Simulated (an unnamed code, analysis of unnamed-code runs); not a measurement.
# V_O (F centre) in Li2O (Fm-3m), charge +1, part 2 of 2

How does the lattice of Li2O (Fm-3m) respond to V_O (F centre) at charge +1, and which states lie at the filling edge? The model is a cell of 135 host atoms with 1 O taken out.

unnamed code; plane-wave PAW DFT, PBE; relaxation and single points of a defect supercell at fixed charge in a uniform background.

So far: The structure; Geometry, PBE.

**3. Single point on the relaxed structure**

Level of this step: plane-wave PAW DFT, PBE; single point of a charged defect supercell on the structure relaxed with PBE (unnamed code).

This run also reports how far each state near the gap is spread, and the spin density at the nuclei.

Contents of qp1_M1.point/input.yaml:

```yaml
crystal:
  checkpoint: "../qp1_M1.relax_smeared.run"
  host: checkpoint
total_charge: 1
basis:
  ecutwfc: 420
  xc_grid: 2
hamiltonian:
  xc: pbe
kpoints:
  mp_grid: { grid: [1, 1, 1] }
magnetization:
  spin_polarized: true
  initial_magnetization: 1
  spin_locking: { lock_magnetization: hard }
scf:
  occupations: { method: fermi_dirac, width: 0.01 }
  max_iter: 60
output:
  forces: true
  eigenvalues: true
  charged_corrections:
    epsilon: 2.92
    static_epsilon: 7.83
    defect_position: [0.333333, 0.666667, 0.6]
  eigenstates: { localisation: true }
  populations: true
  efg: {}
  band_densities: [{ bands: [v1, v1] }, { bands: [c1, c1] }]
  write_density: true
  write_potential: true
  volumetric_format: npy
checkpoint:
  read: "../qp1_M1.relax_smeared.run"
  write: "../qp1_M1.point.run"
  compress: false
  write_wavefunctions: false
  write_every: 100000
```

Command:

```
> dft run input.yaml --threads 4 --pin off --max-ram 14131MiB --backend cpu --events-out ev --progress --plain --runs-dir out
```

Numbers of over 12 decimals in the logs are rounded to 6 here.

The log of the run:

```text
[...]
crystal.checkpoint: the structure is that of <dir>, a `relax` run, at its step 5: its result, under pbe at a charge of 1 e; 134 atoms read, 0 with a starting moment; crystal.structure_sha256 for this input is
[...]
Crystal: 134 atoms, lattice volume = 1113.511 Å³
Basis set: ecut = 420 eV, 21843 PW (Γ), exchange–correlation on 144×144×240 points (8 copies of the dense FFT grid, shifted against one another)
Bands: 401, of which v1, the nominal top of the filled ones, is band 267 counted from 1 (266 counted from 0)
Symmetry: 1 space group operations
[...]
k-points: 1
[...]
Starting moments: Σ|m| = 1 μB on 134 of 134 sites; this step starts from the density that it was given
[...]
SCF iter   1: F=—  HF=-43527.430839 eV  |F-HF|=—  |Δ(HF+E_count)|=         —  Δρ=5.84e-7 (↑5.84e-7 ↓5.70e-7)  dr2=1.16e-8  dr2_m=1.06e-10  M=1.000 μB ∫|m|=1.026 μB  β_m=0.30  ethr=6.96e-12  ⟨swp⟩=4.0  Hψ=1868  notcnv=0
[...]
SCF iter   2: F=-43527.430839 eV  HF=-43527.430839 eV  |F-HF|=4.31e-9  |Δ(HF+E_count)|=   2.54e-9  Δρ=3.78e-7 (↑3.78e-7 ↓3.70e-7)  dr2=5.18e-9  dr2_m=6.09e-11  M=1.000 μB ∫|m|=1.026 μB  ethr=2.18e-12  ⟨swp⟩=5.0  Hψ=2673  notcnv=0
SCF 1 converged in 2 iterations: F = -43527.430839 eV  dr2 = 5.18e-9
[...]
SCF converged after 2 iterations
Magnetization: 1.0000 μB (267.0000 up, 266.0000 down)
Absolute magnetization: 1.0266 μB (∫|ρ↑−ρ↓|, with the PAW one-centre terms)
[...]
Per-site moments (μB) at R_I (Å): [(5.419032179693356e-6, 0.825430), (5.203276334783539e-6, 0.822543), (1.096756650248362e-5, 0.814830), [... 131 left out ...]
Free energy (F): -43527.430839 eV
[...]
Internal energy: -43527.430839 eV  (E = F + TS)
E sigma→0 (E₀):  -43527.430839 eV
Fermi energy:    5.233554 (↑ 6.274069, ↓ 4.435241) eV
[...]
--- Forces (eV/Å), atoms counted from 1 ---
  atom   1  Li     0.00063653    -0.00145075    -0.00001411
  atom   2  Li    -0.00112355     0.00098780     0.00063787
  [... 19 atoms left out ...]
  atom  22  Li     0.00054209     0.00098888    -0.00007999
  [... 2 atoms left out ...]
  atom  25  Li     0.00018623    -0.00026427     0.00018885
  [... 11 atoms left out ...]
  atom  37  Li    -0.00022879    -0.00028498    -0.00173531
  [... 3 atoms left out ...]
  atom  41  Li    -0.00257980     0.00038861     0.00041537
  [... 25 atoms left out ...]
  atom  67  Li     0.00205008    -0.00122755    -0.00136883
  [... 3 atoms left out ...]
  atom  71  Li    -0.00041343    -0.00064052     0.00205486
  [... 11 atoms left out ...]
  atom  83  Li     0.00060223     0.00151377    -0.00040117
  atom  84  O     -0.00001799    -0.00024414    -0.00052730
  [... 1 atom left out ...]
  atom  86  Li    -0.00095973    -0.00080382    -0.00018200
  [... 41 atoms left out ...]
  atom 128  O      0.00033115     0.00183912    -0.00035907
  [... 6 atoms left out ...]
  max |Σ_I F_I| component: 1.65e-5 eV/Å
--- PAW observables at the nuclei: V_zz in 10²¹ V/m², potentials from the cell's mean, atoms counted from 1 ---
  [... 42 lines on atoms farther from the defect left out ...]
  atom  22  Li V_zz =    +0.321637   η = 0.0032   by run symmetry: allowed
            electrostatic potential = -166.719339 V   contact ρ = 94.737709 e/Å³   contact ρ_s (e/Å³): all electrons +0.078729, valence +0.074716
  [... 4 lines on atoms farther from the defect left out ...]
  atom  25  Li V_zz =    +0.326831   η = 0.0013   by run symmetry: allowed
[...]
atom  37  Li V_zz =    +0.321854   η = 0.0019   by run symmetry: allowed
[...]
atom  41  Li V_zz =    +0.321920   η = 0.0011   by run symmetry: allowed
[...]
atom  67  Li V_zz =    +0.322039   η = 0.0013   by run symmetry: allowed
[...]
atom  71  Li V_zz =    +0.321958   η = 0.0014   by run symmetry: allowed
[...]
atom  83  Li V_zz =    +0.327111   η = 0.0010   by run symmetry: allowed
[...]
atom  84  O  V_zz =    +0.241971   η = 0.2558   by run symmetry: allowed
[...]
atom  86  Li V_zz =    +0.321551   η = 0.0030   by run symmetry: allowed
[...]
atom 128  O  V_zz =    +0.238608   η = 0.2747   by run symmetry: allowed
[...]
--- Charged-cell corrections in eV (Makov–Payne, q = +1.000 e, ε = 2.920 of the electrons, 7.830 with the ions) ---
[...]
E_corr1          = +0.645313  (monopole, q²α_M/2εL)
  F Makov-Payne    = n/a  (the rows are of the electrons' constant alone; dft place-levels tells what screens the charge)
[...]
--- Band table (eV) ---
[...]
--- Löwdin populations: 134 sites ---
  site symbol       q [e]    m [muB]
     0     Li      2.2764     0.0001
     1     Li      2.2764     0.0000
  [... 19 atoms left out ...]
    21     Li      2.3284     0.0786
  [... 2 atoms left out ...]
    24     Li      2.3188     0.0689
  [... 11 atoms left out ...]
    36     Li      2.3282     0.0784
  [... 3 atoms left out ...]
    40     Li      2.3282     0.0783
  [... 25 atoms left out ...]
    66     Li      2.3282     0.0783
  [... 3 atoms left out ...]
    70     Li      2.3282     0.0783
  [... 11 atoms left out ...]
    82     Li      2.3187     0.0688
    83      O      7.2842     0.0149
  [... 1 atom left out ...]
    85     Li      2.3284     0.0786
  [... 41 atoms left out ...]
   127      O      7.2843     0.0150
  [... 6 atoms left out ...]
  spilling = 0.013461 (of n_electrons = 533.000000)
--- Band densities, each state counted as filled ---
  window                                       electrons  max residual (eV)  cut levels
  bands: [v1, v1]                    1.000000 + 1.000000             1.0e-4           0
  bands: [c1, c1]                    1.000000 + 1.000000             1.2e-5           0
```

Run time: 33 s. Hardware: 4 threads of Arm Neoverse V2, shared host; peak memory 2.5 GiB.

From eigenstates.tsv, first k-point; energies on the run's zero. The participation number counts the atoms that a state is spread over, of 134; bands count from 0.

```csv
spin,band,energy (eV),occupation,participation,largest share on,share
down,260,2.631,1.00,39.8,O27,0.05
down,261,2.705,1.00,45.6,O21,0.03
down,262,2.706,1.00,45.6,O110,0.03
down,263,2.841,1.00,52.0,O3,0.03
down,264,2.885,1.00,32.7,O122,0.04
down,265,2.886,1.00,32.6,O48,0.04
down,266,5.978,0.00,13.7,Li22,0.09
down,267,8.187,0.00,119.2,Li23,0.01
down,268,8.319,0.00,80.1,Li25,0.04
down,269,8.443,0.00,105.9,Li96,0.02
down,270,8.474,0.00,96.0,Li22,0.02
up,261,2.704,1.00,45.4,O21,0.03
up,262,2.704,1.00,45.4,O110,0.03
up,263,2.838,1.00,51.7,O3,0.03
up,264,2.884,1.00,32.4,O92,0.04
up,265,2.885,1.00,32.4,O92,0.04
up,266,4.489,1.00,13.5,Li22,0.10
up,267,8.059,0.00,33.0,Li25,0.09
up,268,8.175,0.00,120.5,Li23,0.01
up,269,8.270,0.00,33.2,Li22,0.08
up,270,8.300,0.00,33.1,Li37,0.07
up,271,8.514,0.00,110.4,Li29,0.02
```

Under PBE at the zone centre alone, the highest filled state is spin up, spread over 14 of 134 atoms, and the lowest empty one, 1.49 eV above it, is spin down, spread over 14 of 134 atoms.

Löwdin populations of the atoms near the centre, and their excess over far atoms of the same element, which can also hold differences between inequivalent host sites (the log counts sites from 0):

```
atom  distance from the centre (Å)  electrons  excess
Li22                          2.19      2.328   0.052
Li71                          2.19      2.328   0.052
Li67                          2.19      2.328   0.052
Li83                          2.19      2.319   0.042
Li41                          2.19      2.328   0.052
Li37                          2.19      2.328   0.052
Li86                          2.19      2.328   0.052
Li25                          2.20      2.319   0.042
```

The atoms' spheres hold 0.20 of the 1 μB, none over 0.02 μB.

Contact couplings A = (2/3) μ0 ge μB gN μN ρs / (2S h), for each element's most abundant magnetic isotope:

```
atom  isotope  distance from the centre (Å)  contact spin density (e/Å³)  A (MHz)
Li86      7Li                          2.19                       0.0788     20.3
Li22      7Li                          2.19                       0.0787     20.3
Li37      7Li                          2.19                       0.0786     20.2
Li41      7Li                          2.19                       0.0785     20.2
Li71      7Li                          2.19                       0.0785     20.2
Li67      7Li                          2.19                       0.0784     20.2
Li25      7Li                          2.20                       0.0667     17.2
Li83      7Li                          2.19                       0.0665     17.1
O131      17O                          3.27                       0.0687     -6.2
 O42      17O                          3.27                       0.0687     -6.2
```

Spin density in the ac plane at fractional y = 0.667, through the centre, with atoms of O within 0.45 Å of it.

Values in e/Å³, 13 rows by 16 columns, each cell a mean:
```
0.000 0.000 0.000 0.000 0.000 0.000 0.000 0.000 0.000 0.000 0.000 0.000 0.000 0.000 0.000 0.000
0.000 0.000 0.000 0.000 0.001 0.002 0.000 0.000 0.000 0.000 0.000 0.000 0.000 0.001 0.001 0.001
0.012 0.002 0.000 0.000 0.003 0.015 0.003 0.000 0.000 0.000 0.000 0.000 0.000 0.000 0.001 0.006
0.001 0.001 0.006 0.012 0.012 0.007 0.002 0.000 0.000 0.000 0.000 0.000 0.000 0.000 0.000 0.000
0.003 0.002 0.017 0.040 0.053 0.051 0.035 0.014 0.002 0.001 0.002 0.001 0.001 0.001 0.001 0.001
0.006 0.002 0.004 0.022 0.046 0.060 0.058 0.040 0.015 0.002 0.006 0.002 0.001 0.001 0.001 0.002
0.000 0.000 0.000 0.001 0.005 0.014 0.021 0.019 0.009 0.001 0.000 0.000 0.000 0.000 0.000 0.000
0.000 0.000 0.000 0.000 0.003 0.014 0.002 0.000 0.000 0.003 0.012 0.003 0.000 0.000 0.000 0.000
0.000 0.000 0.000 0.000 0.001 0.004 0.001 0.000 0.000 0.000 0.000 0.004 0.002 0.000 0.000 0.000
0.000 0.000 0.000 0.000 0.000 0.000 0.000 0.000 0.000 0.000 0.000 0.000 0.000 0.000 0.000 0.000
0.000 0.000 0.000 0.000 0.000 0.000 0.000 0.000 0.000 0.000 0.000 0.000 0.000 0.000 0.000 0.000
0.000 0.000 0.000 0.000 0.000 0.000 0.000 0.000 0.000 0.000 0.000 0.000 0.000 0.000 0.000 0.000
0.000 0.000 0.000 0.000 0.000 0.000 0.000 0.000 0.000 0.000 0.000 0.000 0.000 0.000 0.000 0.000
```
Columns run along a (9.8 Å), rows up along c (16.4 Å). Atoms in or near the plane, at fractional coordinates: O at (0.00, 0.00), O at (0.00, 0.20), O at (0.00, 0.40), O at (0.00, 0.60), O at (0.00, 0.80), O at (0.33, 0.00), O at (0.33, 0.20), O at (0.33, 0.40), O at (0.33, 0.80), O at (0.67, 0.00), O at (0.67, 0.20), O at (0.67, 0.40), O at (0.67, 0.60), O at (0.67, 0.80).

Electrostatic potential energy in the ac plane at fractional y = 0.667, through the centre, with atoms of O within 0.45 Å of it. With pseudopotentials it is smooth inside the atoms' cores, unlike the true potential.

Ten even steps from '_' (-38 eV) to '@' (7 eV), each cell a mean:
```
::::##@@@@@@@@@@##--::++@@@@@@@@@@%%==::--%%@@@@@@@@@@++
@@@@@@@@@@%%##%%@@@@@@@@@@@@%%##%%@@@@@@@@@@@@@@%%##%%@@
@@@@%%%%@@@@@@@@@@@@@@%%%%@@@@@@@@@@@@@@%%%%%%@@@@@@@@@@
%%@@@@%%%%@@@@%%**##@@@@%%%%@@@@@@##**%%@@%%%%@@@@@@##**
__--%%@@@@@@@@##..__::##@@@@@@@@%%--____++@@@@@@@@@@++__
====##@@@@%%%%@@%%==--**@@@@@@%%@@@@**--++@@@@@@%%@@@@##
@@@@@@@@@@@@%%%%@@@@@@@@@@@@@@%%%%@@@@@@@@@@@@@@%%%%%%@@
@@@@%%%%@@@@@@@@@@@@@@@@%%%%@@@@@@@@@@@@%%%%%%@@@@@@@@@@
**%%@@@@@@@@@@@@@@@@@@@@@@%%@@@@%%++==##@@@@%%@@@@@@**==
__::%%@@@@@@@@@@@@@@@@@@@@@@@@@@@@==____==@@@@@@@@@@**..
**++%%@@@@%%%%@@@@@@@@@@@@@@@@%%@@@@##++**@@@@@@%%%%@@%%
@@@@@@@@@@%%%%%%@@@@@@@@@@@@@@@@%%%%@@@@@@@@@@@@%%%%%%@@
@@@@%%%%%%@@@@@@@@@@@@@@%%%%@@@@@@@@@@@@@@%%%%@@@@@@@@@@
==%%@@@@@@@@@@##----**@@@@%%@@@@%%--::++%%@@%%@@@@@@++::
__..##@@@@@@@@%%--____++@@@@@@@@@@++..__--@@@@@@@@@@##::
####@@@@@@%%%%%%@@%%##%%@@@@%%%%%%@@@@####@@@@@@%%%%@@@@
@@@@@@@@@@@@%%%%@@@@@@@@@@@@@@%%%%@@@@@@@@@@@@@@@@%%%%@@
@@@@%%##%%@@@@@@@@@@@@%%##%%@@@@@@@@@@@@@@%%%%@@@@@@@@@@
::**@@@@@@@@@@**....++%%@@@@@@@@%%--..--%%@@@@@@@@@@==..
....##@@@@@@@@@@++....++@@@@@@@@@@##::__--%%@@@@@@@@%%--
@@%%@@@@@@%%##%%@@@@%%@@@@@@%%##%%@@@@%%%%@@@@@@%%##@@@@
@@@@%%@@@@@@@@@@@@@@@@@@%%@@@@@@@@@@@@@@@@%%@@@@@@@@@@@@
@@@@%%##%%@@@@@@%%%%@@@@%%%%@@@@@@%%%%@@@@%%##@@@@@@%%%%
..++@@@@@@@@@@**..__--%%@@@@@@@@%%::__::**@@@@@@@@@@==__
```
Columns run along a (9.8 Å; values clipped at the 3rd and 97th percentile), rows up along c (16.4 Å). Atoms in or near the plane, at fractional coordinates: O at (0.00, 0.00), O at (0.00, 0.20), O at (0.00, 0.40), O at (0.00, 0.60), O at (0.00, 0.80), O at (0.33, 0.00), O at (0.33, 0.20), O at (0.33, 0.40), O at (0.33, 0.80), O at (0.67, 0.00), O at (0.67, 0.20), O at (0.67, 0.40), O at (0.67, 0.60), O at (0.67, 0.80).

Valence density in the ac plane at fractional y = 0.667, through the centre, with atoms of O within 0.45 Å of it. It is the smooth field of the valence electrons, not physical close to the nuclei.

Ten even steps from '0' (0.1 e/Å³) to '9' (6.3 e/Å³), each cell a mean:
```
6520000025620000014641000003
0000000000000000000000000000
0000000000000000000000000000
1000000122000000122100000012
9410000269620000149830000038
4410000013420000002431000002
0000000000000000000000000000
0000000000000000000000000000
2000000000000000133200000023
9510000000000000149930000027
2210000000000000001321000001
0000000000000000000000000000
0000000000000000000000000000
4100000255200000145310000035
9610000149730000038841000026
1110000001110000000110000000
0000000000000000000000000000
0000000000000000000000000000
6200000267310000147510000037
8520000037730000026841000014
0100000000100000000110000000
0000000000000000000000000000
0000000111000000011000000011
8300000268510000158620000038
```
Columns run along a (9.8 Å), rows up along c (16.4 Å). Atoms in or near the plane, at fractional coordinates: O at (0.00, 0.00), O at (0.00, 0.20), O at (0.00, 0.40), O at (0.00, 0.60), O at (0.00, 0.80), O at (0.33, 0.00), O at (0.33, 0.20), O at (0.33, 0.40), O at (0.33, 0.80), O at (0.67, 0.00), O at (0.67, 0.20), O at (0.67, 0.40), O at (0.67, 0.60), O at (0.67, 0.80).

From the caveats of place-levels on the PBE run of this state at the zone centre alone, each cut to its opening words:

- charge +1 (1 μB): its only k-point is the zone centre, where a defect's energies can be off by tenths of an eV or more
- charge +1 (1 μB): flagged: stability check not made

**4. What came out**

* charge: +1
* total moment: 1.00 μB, locked in the input
* energy gained in the first finished relaxation of this state as set up: 2.30 eV, from the randomly displaced start
* largest displacement from the ideal sites: 0.19 Å
* atoms nearest to the centre: Li 2.19, Li 2.19, Li 2.19, Li 2.19, Li 2.19, Li 2.19, Li 2.19, Li 2.20 Å
* highest filled state at the first k-point: spin up, spread over 14 of 134 atoms
* lowest empty state at the first k-point: 1.49 eV above it, spin down, spread over 14 of 134 atoms
* largest contact hyperfine coupling: 20 MHz (7Li, Li86)

**Reading.** At charge +1 the cell relaxes by 2.30 eV from its start (a figure that depends in part on that start) in its first finished relaxation; after the last one (PBE) atoms stand up to 0.19 Å from the ideal sites; at the first k-point the highest filled state is spread over 14 of 134 atoms and the lowest empty one lies 1.49 eV above it. place-levels (PBE) holds charge +1 at 1 μB. The energy fell by 2.296 eV from the randomly displaced start; against the sites as typed, Li83 ends farthest off, by 0.19 Å, once the mean shift is taken out. Against a neutral run at the same places, place-levels reads the difference in charge as narrow (0.89 Å where it is widest against the cell, wide from 1.39 Å); the carrier so read can be that of either run. Keep in mind: sampling at the zone centre alone can move energies of charged and open-shell states by tenths of an eV or more in cells of this size; PBE makes the gap too small and tends to spread out bound carriers.

[Logs are printed without paths, hosts, clocks, repeated set-up lines and the standing remarks that a program may print on its own settings, such as how far it seeks lower states.]

[Hosts, paths, dates, database ids (printed as entryN), source tags and the programs' standing remarks are cut or masked in the printed files.]

[A defect's name tells the site on which it was built; relaxed atoms can leave that site.]

[For some hosts the program warned that the k-mesh of the response run may be too coarse for force constants and the static dielectric constant; such warnings are not shown here.]
